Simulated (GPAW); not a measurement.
Consider VAg3O4 (I-42m).

```xyz
16
Lattice="0.0000 0.0000 9.7271 4.9795 0.0000 0.0000 0.0000 4.9795 0.0000" Properties=species:S:1:pos:R:3 pbc="T T T"
Ag    0.0000    2.4897    2.4318
Ag    2.4897    0.0000    7.2953
Ag    2.4897    0.0000    2.4318
Ag    0.0000    2.4897    7.2953
Ag    0.0000    0.0000    4.8636
Ag    2.4897    2.4897    0.0000
V     0.0000    0.0000    0.0000
V     2.4897    2.4897    4.8636
O     1.4978    1.4978    5.8392
O     3.9876    3.9876    0.9756
O     3.4817    1.4978    3.8879
O     0.9919    3.9876    8.7515
O     0.9919    0.9919    0.9756
O     3.4817    3.4817    5.8392
O     1.4978    3.4817    3.8879
O     3.9876    0.9919    8.7515
```

Absorber: atom 7, with 4 O at 1.71 Å (tetrahedral, site symmetry -42m). Method: GPAW, LDA + U (V 4 eV), full core hole (charged cell), 16-atom cell with 5.0 Å between holes, 3×3×2 k points, dipole transitions, Gaussian full width 1.01 eV up to 4 eV, rising linearly to 3.5 eV at 25 eV.

Question: Predict the near-edge structure at the V K edge.

Main maxima up to 30 eV above the zero (height): 2.1 eV (3.39), 14.5 eV (2.41) and 26.0 eV (2.79). A K edge sees empty p states, which here mix into the lowest empty bands, so that weight starts at the zero. The total-energy difference plus the lowest empty eigenvalue puts the zero at 5447.70 eV. The tabulated edge of the element is 5465 eV. The functional and the charged cell's background leave an error in such absolute values: in the free atom LDA prices this hole 14.0 eV below PBE (computed apart), and PBE is itself good to a few eV.

The V K spectrum (energy from the lowest empty level; intensity scaled to a mean of 1 over the first 20 eV; polarised curves are means over the symmetry-equivalent atoms):

```
E (eV)  isotropic  ε ⊥ c  ε ∥ c
 -2.00       0.00   0.00   0.00
 -1.25       0.00   0.00   0.00
 -0.50       0.00   0.00   0.00
  0.25       0.07   0.10   0.02
  1.00       0.69   0.78   0.51
  1.75       2.74   2.71   2.81
  2.50       2.79   2.72   2.94
  3.25       0.92   0.82   1.10
  4.00       0.48   0.52   0.40
  4.75       0.36   0.40   0.26
  5.50       0.16   0.15   0.18
  6.25       0.13   0.12   0.16
  7.00       0.13   0.12   0.14
  7.75       0.11   0.11   0.10
  8.50       0.12   0.11   0.15
  9.25       0.19   0.19   0.18
 10.00       0.29   0.30   0.26
 10.75       0.37   0.36   0.38
 11.50       0.46   0.46   0.44
 12.25       0.78   0.78   0.79
 13.00       1.44   1.30   1.72
 13.75       2.12   1.89   2.60
 14.50       2.41   2.31   2.60
 15.25       2.20   2.29   2.02
 16.00       1.82   1.94   1.59
 16.75       1.47   1.53   1.34
 17.50       1.16   1.20   1.09
 18.25       1.01   1.06   0.91
 19.00       1.10   1.17   0.97
 19.75       1.35   1.42   1.23
 20.50       1.61   1.65   1.51
 21.25       1.79   1.82   1.74
 22.00       1.94   1.93   1.97
 22.75       2.11   2.02   2.29
 23.50       2.32   2.15   2.67
 24.25       2.54   2.32   2.97
 25.00       2.70   2.50   3.10
 25.75       2.78   2.65   3.04
 26.50       2.77   2.72   2.86
 27.25       2.68   2.71   2.62
 28.00       2.53   2.63   2.34
 28.75       2.35   2.51   2.04
 29.50       2.15   2.34   1.77
 30.25       1.92   2.12   1.52
 31.00       1.69   1.87   1.32
 31.75       1.51   1.67   1.18
```

The hole lies in one spin channel, while the script sums the empty states of both and takes the lower zero; where the two channels are split, this blurs and shifts the curve. Quadrupole 1s→3d transitions, which feed the pre-edge, are not in the dipole spectrum. The starting moments shrank to 0.00 μB or less, so this is hardly a magnetic state. The holes are only 5.0 Å apart, so the shape is probably not converged with cell size; no larger cell was run here. The mesh is coarse (0.42 Å⁻¹ between points), so small maxima may be mesh ripples. Lifetime broadening is put in by hand, and intensities beyond about 20 eV depend on it and on the partial waves. The structure is a published determination, not relaxed.

What the underlying runs cost (GPAW, LDA+U, spin-polarised, VAg3O4, 16 atoms, cutoff 500 eV), all on 4 MPI ranks of Intel Xeon Platinum 8488C (Sapphire Rapids), shared host:

| run | k-mesh | spectrum's k-mesh | empty bands | core hole | wall time |
| --- | --- | --- | --- | --- | --- |
| SCF | 2×3×3 | – | – | – | 61 s |
| core-level spectrum | 3×3×2 | 3×3×2 | 156 | FCH | 2.5 min |

[Banner, clock and machine lines of the logs are left out without a mark of their own.]

[Logs are printed without paths, hosts, clocks, repeated set-up lines and the standing remarks that a program may print on its own settings, such as how far it seeks lower states.]

[Hosts, paths, dates, database ids (printed as entryN), source tags and the programs' standing remarks are cut or masked in the printed files.]

[Lists of maxima count a maximum above −3 eV only where it reaches 4 % of the highest in the window and stands out from its surroundings by 2 % of it (1.5 % where it reaches 55 %); shoulders and weaker maxima are passed over, and of the rest the first, up to two pre-edge ones and the few strongest are named.]
